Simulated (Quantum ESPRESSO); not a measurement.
# The (210) face of bcc Li (12-atom slab): surface electronic structure, part 8 of 9

Aim: the bands that angle-resolved photoemission would see on the (210) face of bcc Li (12-atom slab), and the vacuum level.

Quantum ESPRESSO 7.5; DFT, PBEsol, plane waves, ultrasoft GBRV pseudopotentials, scalar-relativistic.

So far, work function, upper face (eV): step 7 (planar potential and vacuum level) 3.00.

## (9) Bands by layer (continued)

Peaks of A(k,E) at the labelled points: for each region the eleven nearest the zero at most, each over 6 % of that point's highest, and the highest may be left out; weight and spread sum the levels within three half widths or 0.3 eV, so near peaks share levels. Peaks of the spectral function, the first 40 of 91 rows:

| point | weight on | E (eV) | A (1/eV) | weight near the peak | rms spread of levels (eV) |
| --- | --- | --- | --- | --- | --- |
| X | total | -1.02 | 3.662 | 2 | 0 |
| X | total | -0.36 | 4.074 | 2 | 0 |
| X | total | 0.62 | 6.476 | 8 | 0.314 |
| X | total | 1.1 | 4.687 | 6 | 0.235 |
| X | total | 2.56 | 3.787 | 4 | 0.28 |
| X | total | 3.1 | 3.914 | 5 | 0.384 |
| X | top | -1 | 0.885 | 0.444 | 0 |
| X | top | -0.36 | 1.564 | 0.835 | 0 |
| X | top | 0.62 | 2.18 | 2.532 | 0.298 |
| X | top | 1.1 | 1.69 | 2.149 | 0.241 |
| X | top | 2.56 | 1.663 | 1.649 | 0.279 |
| X | top | 3.1 | 1.441 | 1.914 | 0.368 |
| X | middle | -1.02 | 1.525 | 0.9 | 0 |
| X | middle | -0.34 | 0.643 | 0.187 | 0 |
| X | middle | 0.28 | 2.06 | 1.988 | 0.214 |
| X | middle | 2.58 | 0.326 | 0.497 | 0.239 |
| X | middle | 3.12 | 0.743 | 0.835 | 0.339 |
| Γ | total | -3.32 | 1.823 | 1 | 0 |
| Γ | total | -2.64 | 1.946 | 1 | 0 |
| Γ | total | -1.48 | 4.376 | 3 | 0.097 |
| Γ | total | -0.78 | 3.906 | 3 | 0.226 |
| Γ | total | -0.32 | 2.565 | 3 | 0.226 |
| Γ | total | 0.54 | 3.778 | 3 | 0.142 |
| Γ | total | 1.46 | 2.33 | 2 | 0.22 |
| Γ | total | 1.92 | 2.552 | 3 | 0.321 |
| Γ | total | 2.22 | 2.486 | 3 | 0.367 |
| Γ | total | 2.78 | 2.235 | 3 | 0.451 |
| Γ | top | -3.32 | 0.447 | 0.225 | 0 |
| Γ | top | -2.64 | 0.785 | 0.43 | 0 |
| Γ | top | -1.5 | 1.179 | 0.792 | 0.1 |
| Γ | top | -0.78 | 1.516 | 1.207 | 0.226 |
| Γ | top | -0.32 | 1.004 | 1.207 | 0.226 |
| Γ | top | 0.56 | 1.423 | 1.145 | 0.144 |
| Γ | top | 1.46 | 0.887 | 0.785 | 0.22 |
| Γ | top | 1.92 | 1.012 | 1.199 | 0.319 |
| Γ | top | 2.22 | 0.977 | 1.021 | 0.324 |
| Γ | top | 2.78 | 0.571 | 1.005 | 0.495 |
| Γ | top | 3.4 | 0.999 | 0.751 | 0.111 |
| Γ | middle | -3.32 | 0.749 | 0.447 | 0 |
| Γ | middle | -2.64 | 0.243 | 0.075 | 0 |

States with weight above 0.08 nearest the zero at X of the zone, within the window kept, -3.3 to 3.4 eV (levels that the program groups as degenerate share a row):

| E (eV) | weight, total | weight, top | weight, middle |
| --- | --- | --- | --- |
| -1.02 | 2.00 | 0.44 | 0.90 |
| -0.36 | 2.00 | 0.83 | 0.19 |
| 0.27 | 2.00 | 0.38 | 1.01 |
| 0.56 | 2.00 | 0.76 | 0.45 |
| 0.76 | 2.00 | 0.64 | 0.53 |
| 1.13 | 2.00 | 0.76 | 0.36 |
| 2.55 | 2.00 | 0.91 | 0.12 |
| 3.11 | 2.00 | 0.73 | 0.38 |

States with weight above 0.08 nearest the zero at Γ of the zone, within the window kept, -3.3 to 3.4 eV (levels that the program groups as degenerate share a row):

| E (eV) | weight, total | weight, top | weight, middle |
| --- | --- | --- | --- |
| -1.64 | 1.00 | 0.33 | 0.29 |
| -1.49 | 1.00 | 0.23 | 0.44 |
| -1.41 | 1.00 | 0.24 | 0.45 |
| -0.80 | 1.00 | 0.40 | 0.12 |
| -0.76 | 1.00 | 0.41 | 0.11 |
| -0.30 | 1.00 | 0.40 | 0.13 |
| 0.36 | 1.00 | 0.37 | 0.25 |
| 0.54 | 1.00 | 0.35 | 0.28 |
| 0.70 | 1.00 | 0.42 | 0.13 |
| 1.46 | 1.00 | 0.38 | 0.16 |

States with weight above 0.08 nearest the zero at Y of the zone, within the window kept, -3.3 to 3.4 eV (levels that the program groups as degenerate share a row):

| E (eV) | weight, total | weight, top | weight, middle |
| --- | --- | --- | --- |
| -2.02 | 1.00 | 0.40 | 0.11 |
| -1.23 | 1.00 | 0.31 | 0.35 |
| -0.82 | 1.00 | 0.37 | 0.24 |
| 0.08 | 1.00 | 0.42 | 0.10 |
| 0.27 | 1.00 | 0.37 | 0.16 |
| 0.36 | 1.00 | 0.23 | 0.43 |
| 0.67 | 1.00 | 0.36 | 0.21 |
| 0.90 | 1.00 | 0.43 | 0.12 |
| 1.44 | 1.00 | 0.33 | 0.28 |
| 1.80 | 1.00 | 0.42 | 0.12 |

States with weight above 0.08 nearest the zero at S of the zone, within the window kept, -3.3 to 3.4 eV (levels that the program groups as degenerate share a row):

| E (eV) | weight, total | weight, top | weight, middle |
| --- | --- | --- | --- |
| -0.67 | 2.00 | 0.49 | 0.80 |
| -0.55 | 2.00 | 0.39 | 1.02 |
| -0.10 | 2.00 | 0.80 | 0.24 |
| 0.10 | 2.00 | 0.80 | 0.26 |
| 0.79 | 2.00 | 0.72 | 0.50 |
| 1.93 | 2.00 | 0.76 | 0.42 |
| 2.79 | 2.00 | 0.84 | 0.23 |
| 3.29 | 2.00 | 0.57 | 0.68 |

## (10) Constant-energy maps: self-consistent run

Analysers record intensity over the zone at fixed energy, so the same weights are taken on a square grid of wave vectors.

Contents of scf.in:

```
&control
  calculation = 'scf'
  prefix = 'pes'
  outdir = './tmp'
  pseudo_dir = './pp'
  tprnfor = .true.
/
&system
  ibrav = 0
  nat = 12
  ntyp = 1
  ecutwfc = 40.0
  ecutrho = 200.0
  occupations = 'smearing'
  nbnd = 29
  smearing = 'fd'
  degauss = 0.00367
/
&electrons
  conv_thr = 1.2e-08
  mixing_beta = 0.3
  electron_maxstep = 120
  mixing_mode = 'local-TF'
/
ATOMIC_SPECIES
Li 6.9400 li_pbesol_v1.4.uspp.F.UPF
CELL_PARAMETERS angstrom
 3.509300040 0.000000000 0.000000000
 0.000000000 7.847033530 0.000000000
 0.000000000 0.000000000 21.631736050
ATOMIC_POSITIONS crystal
Li 1.000000000 0.348143900 0.688922760
Li 0.500000000 0.023565970 0.656113180
Li 1.000000000 0.700974590 0.622406000
Li 0.500000000 0.404430860 0.582626990
Li 1.000000000 0.116666670 0.554413340
Li 0.500000000 0.816666670 0.518137780
Li 1.000000000 0.516666670 0.481862220
Li 0.500000000 0.216666670 0.445586660
Li 1.000000000 0.928902480 0.417373010
Li 0.500000000 0.632358750 0.377594000
Li 1.000000000 0.309767360 0.343886820
Li 0.500000000 -0.014810560 0.311077240
K_POINTS automatic
10 6 1 0 0 0
```

Started as:

```console
OMP_NUM_THREADS=1 mpirun -n 8 pw.x -nk 4 -in scf.in > scf.out
```

Log:

```text
[banner, memory and clock lines left out]
Program PWSCF v.7.5 starts

          URL

     Message from routine setup:
     using ibrav=0 with symmetry is DISCOURAGED, use correct ibrav instead

     bravais-lattice index     =            0
     lattice parameter (alat)  =       6.6316  a.u.
     unit-cell volume          =    4019.8883 (a.u.)^3
     number of atoms/cell      =           12
     number of atomic types    =            1
     number of electrons       =        36.00
     number of Kohn-Sham states=           29
     kinetic-energy cutoff     =      40.0000  Ry
     charge density cutoff     =     200.0000  Ry
     scf convergence threshold =      1.2E-08
     mixing beta               =       0.3000
     number of iterations used =            8  local-TF  mixing
     Exchange-correlation= SLA  PW   PSX  PSC
                           (   1   4  10   8   0   0   0)

     celldm(1)=   6.631616  celldm(2)=   0.000000  celldm(3)=   0.000000
     celldm(4)=   0.000000  celldm(5)=   0.000000  celldm(6)=   0.000000

     crystal axes: (cart. coord. in units of alat)
               a(1) = (   1.000000   0.000000   0.000000 )
               a(2) = (   0.000000   2.236068   0.000000 )
               a(3) = (   0.000000   0.000000   6.164117 )

     reciprocal axes: (cart. coord. in units 2 pi/alat)
               b(1) = (  1.000000  0.000000  0.000000 )
               b(2) = (  0.000000  0.447214  0.000000 )
               b(3) = (  0.000000  0.000000  0.162229 )

     PseudoPot. # 1 for Li read from file:
     ./pp/li_pbesol_v1.4.uspp.F.UPF
     Pseudo is Ultrasoft, Zval =  3.0
     Generated by new atomic code, or converted to UPF format
     Using radial grid of  751 points,  5 beta functions with:
                l(1) =   0
                l(2) =   0
                l(3) =   0
                l(4) =   1
                l(5) =   1
     Q(r) pseudized with 10 coefficients,  rinner =    1.150   1.150   1.150

     atomic species   valence    mass     pseudopotential
     Li                3.00     6.94000     Li( 1.00)

      4 Sym. Ops., with inversion, found ( 2 have fractional translation)

   Cartesian axes

     site n.     atom                  positions (alat units)
         1        Li     tau(   1) = (   1.0000000   0.7784734   4.2466005  )
         2        Li     tau(   2) = (   0.5000000   0.0526951   4.0443584  )
         3        Li     tau(   3) = (   1.0000000   1.5674269   3.8365834  )
         4        Li     tau(   4) = (   0.5000000   0.9043349   3.5913809  )
         5        Li     tau(   5) = (   1.0000000   0.2608746   3.4174687  )
         6        Li     tau(   6) = (   0.5000000   1.8261222   3.1938619  )
         7        Li     tau(   7) = (   1.0000000   1.1553018   2.9702551  )
         8        Li     tau(   8) = (   0.5000000   0.4844814   2.7466483  )
         9        Li     tau(   9) = (   1.0000000   2.0770891   2.5727361  )
        10        Li     tau(  10) = (   0.5000000   1.4139972   2.3275336  )
        11        Li     tau(  11) = (   1.0000000   0.6926609   2.1197586  )
        12        Li     tau(  12) = (   0.5000000  -0.0331174   1.9175165  )

     number of k points=    24  Fermi-Dirac smearing, width (Ry)=  0.0037
                       cart. coord. in units 2pi/alat
        k(    1) = (   0.0000000   0.0000000   0.0000000), wk =   0.0333333
        k(    2) = (   0.0000000   0.0745356   0.0000000), wk =   0.0666667
        k(    3) = (   0.0000000   0.1490712   0.0000000), wk =   0.0666667
        k(    4) = (   0.0000000  -0.2236068   0.0000000), wk =   0.0333333
        k(    5) = (   0.1000000   0.0000000   0.0000000), wk =   0.0666667
        k(    6) = (   0.1000000   0.0745356   0.0000000), wk =   0.1333333
        k(    7) = (   0.1000000   0.1490712   0.0000000), wk =   0.1333333
        k(    8) = (   0.1000000  -0.2236068   0.0000000), wk =   0.0666667
        k(    9) = (   0.2000000   0.0000000   0.0000000), wk =   0.0666667
        k(   10) = (   0.2000000   0.0745356   0.0000000), wk =   0.1333333
        k(   11) = (   0.2000000   0.1490712   0.0000000), wk =   0.1333333
        k(   12) = (   0.2000000  -0.2236068   0.0000000), wk =   0.0666667
        k(   13) = (   0.3000000   0.0000000   0.0000000), wk =   0.0666667
        k(   14) = (   0.3000000   0.0745356   0.0000000), wk =   0.1333333
        k(   15) = (   0.3000000   0.1490712   0.0000000), wk =   0.1333333
        k(   16) = (   0.3000000  -0.2236068   0.0000000), wk =   0.0666667
        k(   17) = (   0.4000000   0.0000000   0.0000000), wk =   0.0666667
        k(   18) = (   0.4000000   0.0745356   0.0000000), wk =   0.1333333
        k(   19) = (   0.4000000   0.1490712   0.0000000), wk =   0.1333333
        k(   20) = (   0.4000000  -0.2236068   0.0000000), wk =   0.0666667
        k(   21) = (  -0.5000000   0.0000000   0.0000000), wk =   0.0333333
        k(   22) = (  -0.5000000   0.0745356   0.0000000), wk =   0.0666667
        k(   23) = (  -0.5000000   0.1490712   0.0000000), wk =   0.0666667
        k(   24) = (  -0.5000000  -0.2236068   0.0000000), wk =   0.0333333

     Dense  grid:   191943 G-vectors     FFT dimensions: (  30,  72, 192)

     Smooth grid:   137473 G-vectors     FFT dimensions: (  30,  60, 180)

     Initial potential from superposition of free atoms

     starting charge      30.5903, renormalised to      36.0000

     negative rho (up, down):  2.361E-04 0.000E+00
     Starting wfcs are   60 randomized atomic wfcs

     per-process dynamical memory:   101.3 Mb

     Self-consistent Calculation

     iteration #  1     ecut=    40.00 Ry     beta= 0.30
     Davidson diagonalization with overlap
     ethr =  1.00E-02,  avg # of iterations =  3.0

     negative rho (up, down):  1.684E-03 0.000E+00

     total energy              =    -173.15901250 Ry
     estimated scf accuracy    <       2.24487028 Ry

     iteration #  2     ecut=    40.00 Ry     beta= 0.30
     Davidson diagonalization with overlap
     ethr =  6.24E-03,  avg # of iterations =  1.0

     negative rho (up, down):  1.211E-02 0.000E+00

     total energy              =    -172.25198223 Ry
     estimated scf accuracy    <       1.38526301 Ry

     iteration #  3     ecut=    40.00 Ry     beta= 0.30
     Davidson diagonalization with overlap
     ethr =  3.85E-03,  avg # of iterations =  1.0

     negative rho (up, down):  2.012E-02 0.000E+00

     total energy              =    -172.28466926 Ry
     estimated scf accuracy    <       0.14661638 Ry

     iteration #  4     ecut=    40.00 Ry     beta= 0.30
     Davidson diagonalization with overlap
[...]
negative rho (up, down):  3.720E-05 0.000E+00

     total energy              =    -172.30767723 Ry
     estimated scf accuracy    <       0.00000091 Ry

     iteration # 13     ecut=    40.00 Ry     beta= 0.30
     Davidson diagonalization with overlap
     ethr =  2.52E-09,  avg # of iterations =  2.4

     negative rho (up, down):  1.225E-05 0.000E+00

     total energy              =    -172.30767743 Ry
     estimated scf accuracy    <       0.00000050 Ry

     iteration # 14     ecut=    40.00 Ry     beta= 0.30
     Davidson diagonalization with overlap
     ethr =  1.38E-09,  avg # of iterations =  1.5

     negative rho (up, down):  1.410E-05 0.000E+00

     total energy              =    -172.30767768 Ry
     estimated scf accuracy    <       0.00000007 Ry

     iteration # 15     ecut=    40.00 Ry     beta= 0.30
     Davidson diagonalization with overlap
     ethr =  1.92E-10,  avg # of iterations =  2.8

     negative rho (up, down):  1.635E-05 0.000E+00

     total energy              =    -172.30767776 Ry
     estimated scf accuracy    <       0.00000002 Ry

     iteration # 16     ecut=    40.00 Ry     beta= 0.30
     Davidson diagonalization with overlap
     ethr =  4.39E-11,  avg # of iterations =  4.0

     negative rho (up, down):  1.153E-05 0.000E+00

     End of self-consistent calculation

          k = 0.0000 0.0000 0.0000 ( 17199 PWs)   bands (ev):

   -48.1318 -48.1318 -47.8243 -47.8243 -47.6179 -47.6179 -47.2553 -47.2479
   -47.2375 -47.2315 -47.2039 -47.2038  -4.5854  -3.8927  -2.8978  -2.7474
    -2.6641  -2.0508  -2.0102  -1.5516  -0.8997  -0.7207  -0.5528   0.2020
     0.6429   0.9866   1.5370   2.0926   2.3158

          k = 0.0000 0.0745 0.0000 ( 17212 PWs)   bands (ev):

   -48.1318 -48.1318 -47.8243 -47.8243 -47.6179 -47.6179 -47.2551 -47.2482
   -47.2373 -47.2315 -47.2039 -47.2038  -4.5350  -3.8447  -3.3131  -2.7872
    -2.5390  -2.0958  -1.6268  -1.3866  -1.2698  -0.5289  -0.2979  -0.0792
     0.7911   1.1418   1.6166   1.8875   2.3780

          k = 0.0000 0.1491 0.0000 ( 17218 PWs)   bands (ev):

   -48.1318 -48.1318 -47.8243 -47.8243 -47.6179 -47.6179 -47.2548 -47.2489
   -47.2370 -47.2315 -47.2039 -47.2038  -4.3846  -3.7836  -3.6833  -3.0366
    -2.5985  -1.8685  -1.4325  -1.3039  -0.8381  -0.6186  -0.4172   0.1961
     0.6569   1.3613   1.6860   1.8554   2.1862

          k = 0.0000-0.2236 0.0000 ( 17222 PWs)   bands (ev):

   -48.1318 -48.1318 -47.8243 -47.8243 -47.6179 -47.6179 -47.2545 -47.2492
   -47.2369 -47.2316 -47.2039 -47.2038  -4.1745  -4.0814  -3.5472  -3.2804
    -2.4849  -2.0798  -1.1745  -0.9900  -0.8976  -0.5839  -0.3582   0.1817
     0.5402   1.3453   1.8202   1.9681   2.0562

          k = 0.1000 0.0000 0.0000 ( 17199 PWs)   bands (ev):

   -48.1316 -48.1316 -47.8242 -47.8242 -47.6178 -47.6178 -47.2549 -47.2479
   -47.2373 -47.2314 -47.2039 -47.2038  -4.4942  -3.8007  -2.8047  -2.6569
    -2.5707  -1.9571  -1.9206  -1.4514  -0.7996  -0.6303  -0.4407   0.3116
     0.7266   1.0762   1.6480   2.1717   2.4046

          k = 0.1000 0.0745 0.0000 ( 17194 PWs)   bands (ev):

   -48.1316 -48.1316 -47.8242 -47.8242 -47.6178 -47.6178 -47.2547 -47.2482
[...]
0.8888   1.2404   1.7211   1.9722   2.3788

          k = 0.1000 0.1491 0.0000 ( 17200 PWs)   bands (ev):

[...]
0.7465   1.4441   1.7441   1.9646   2.2278

          k = 0.1000-0.2236 0.0000 ( 17224 PWs)   bands (ev):

[...]
0.6293   1.4000   1.8793   2.0658   2.1579

          k = 0.2000 0.0000 0.0000 ( 17191 PWs)   bands (ev):

[...]
0.9000   1.1642   1.6627   1.9332   2.2816

          k = 0.2000 0.0745 0.0000 ( 17184 PWs)   bands (ev):

[...]
1.0810   1.3687   1.6612   1.9288   2.1373

          k = 0.2000 0.1491 0.0000 ( 17171 PWs)   bands (ev):

[...]
0.9226   1.3803   1.8079   1.9973   2.1174

          k = 0.2000-0.2236 0.0000 ( 17140 PWs)   bands (ev):

[...]
0.8458   1.3325   1.9309   2.0045   2.2461

          k = 0.3000 0.0000 0.0000 ( 17123 PWs)   bands (ev):

[...]
0.6855   1.1427   1.6927   1.7780   2.3253

          k = 0.3000 0.0745 0.0000 ( 17159 PWs)   bands (ev):

[...]
0.6412   1.1149   1.5611   1.9585   2.1937

          k = 0.3000 0.1491 0.0000 ( 17160 PWs)   bands (ev):

[...]
0.8818   0.9732   1.5028   1.7395   2.2662

          k = 0.3000-0.2236 0.0000 ( 17160 PWs)   bands (ev):

[...]
0.8873   0.9007   1.6042   1.6592   2.0210

          k = 0.4000 0.0000 0.0000 ( 17116 PWs)   bands (ev):

[...]
1.1640   1.1809   1.7347   1.8328   2.2616

          k = 0.4000 0.0745 0.0000 ( 17135 PWs)   bands (ev):

[...]
1.0921   1.2942   1.6233   1.9561   2.0852

          k = 0.4000 0.1491 0.0000 ( 17169 PWs)   bands (ev):

[...]
0.9963   1.3846   1.5317   1.7594   2.2257

          k = 0.4000-0.2236 0.0000 ( 17188 PWs)   bands (ev):

[...]
1.0947   1.3420   1.4832   1.6431   2.0314

          k =-0.5000 0.0000 0.0000 ( 17154 PWs)   bands (ev):

[...]
1.2920   1.2920   1.8525   1.8526   2.2998

          k =-0.5000 0.0745 0.0000 ( 17160 PWs)   bands (ev):

[...]
-47.2332 -47.2332 -47.2041 -47.2041  -2.2278  -2.2278  -1.5782  -1.5782
    -1.2013  -1.2013  -0.7546  -0.7546  -0.5461  -0.5461   0.1688   0.1688
     1.3188   1.3188   1.9706   1.9707   2.1054

          k =-0.5000 0.1491 0.0000 ( 17162 PWs)   bands (ev):

   -48.1306 -48.1306 -47.8231 -47.8231 -47.6167 -47.6167 -47.2492 -47.2492
   -47.2332 -47.2332 -47.2041 -47.2041  -2.0934  -2.0934  -1.5673  -1.5673
    -1.4461  -1.4461  -0.9950  -0.9950  -0.4876  -0.4876   0.5424   0.5424
     1.4118   1.4118   1.9851   1.9855   2.2995

          k =-0.5000-0.2236 0.0000 ( 17196 PWs)   bands (ev):

   -48.1306 -48.1306 -47.8231 -47.8231 -47.6167 -47.6167 -47.2492 -47.2492
   -47.2332 -47.2332 -47.2041 -47.2041  -1.9210  -1.9210  -1.8036  -1.8036
    -1.3511  -1.3511  -1.1563  -1.1563  -0.4623  -0.4623   0.6697   0.6697
     1.5348   1.5348   2.0346   2.0346   2.2182

     the Fermi energy is    -1.2553 ev

!    total energy              =    -172.30767763 Ry
     estimated scf accuracy    <          4.0E-09 Ry
     smearing contrib. (-TS)   =      -0.00495022 Ry
     internal energy E=F+TS    =    -172.30272740 Ry

     The total energy is F=E-TS. E is the sum of the following terms:
     one-electron contribution =    -503.65470609 Ry
     hartree contribution      =     234.07009955 Ry
     xc contribution           =     -39.07331870 Ry
     ewald contribution        =     136.35519783 Ry

     convergence has been achieved in  16 iterations

     Forces acting on atoms (cartesian axes, Ry/au):

     atom    1 type  1   force =     0.00000000   -0.00038303   -0.00034711
     atom    2 type  1   force =     0.00000000   -0.00014371    0.00045995
     atom    3 type  1   force =     0.00000000    0.00079584   -0.00049744
     atom    4 type  1   force =     0.00000000    0.00087710    0.00037360
     atom    5 type  1   force =     0.00000000   -0.00211769   -0.00195425
     atom    6 type  1   force =     0.00000000    0.00007437    0.00296569
     atom    7 type  1   force =     0.00000000   -0.00007437   -0.00296569
     atom    8 type  1   force =     0.00000000    0.00211769    0.00195425
     atom    9 type  1   force =     0.00000000   -0.00087710   -0.00037360
     atom   10 type  1   force =     0.00000000   -0.00079584    0.00049744
     atom   11 type  1   force =     0.00000000    0.00014371   -0.00045995
     atom   12 type  1   force =     0.00000000    0.00038303    0.00034711

     Total force =     0.006228     Total SCF correction =     0.000045

     XML data file, charge density, pseudopotentials, collected wavefunctions

                                        0.00s GPU  (     585 calls)
```

Wall time 50 s (8 MPI ranks of Arm Neoverse V2, shared host).

(Continued in part 9 of 9.)

[Logs are printed without paths, hosts, clocks, repeated set-up lines and the standing remarks that a program may print on its own settings, such as how far it seeks lower states.]

[Hosts, paths, dates, database ids (printed as entryN), source tags and the programs' standing remarks are cut or masked in the printed files.]

[Maps of the electrostatic potential energy from the unnamed code leave out the sawtooth potential of an applied field or a dipole correction, so their vacuum need not be flat; work functions include it.]
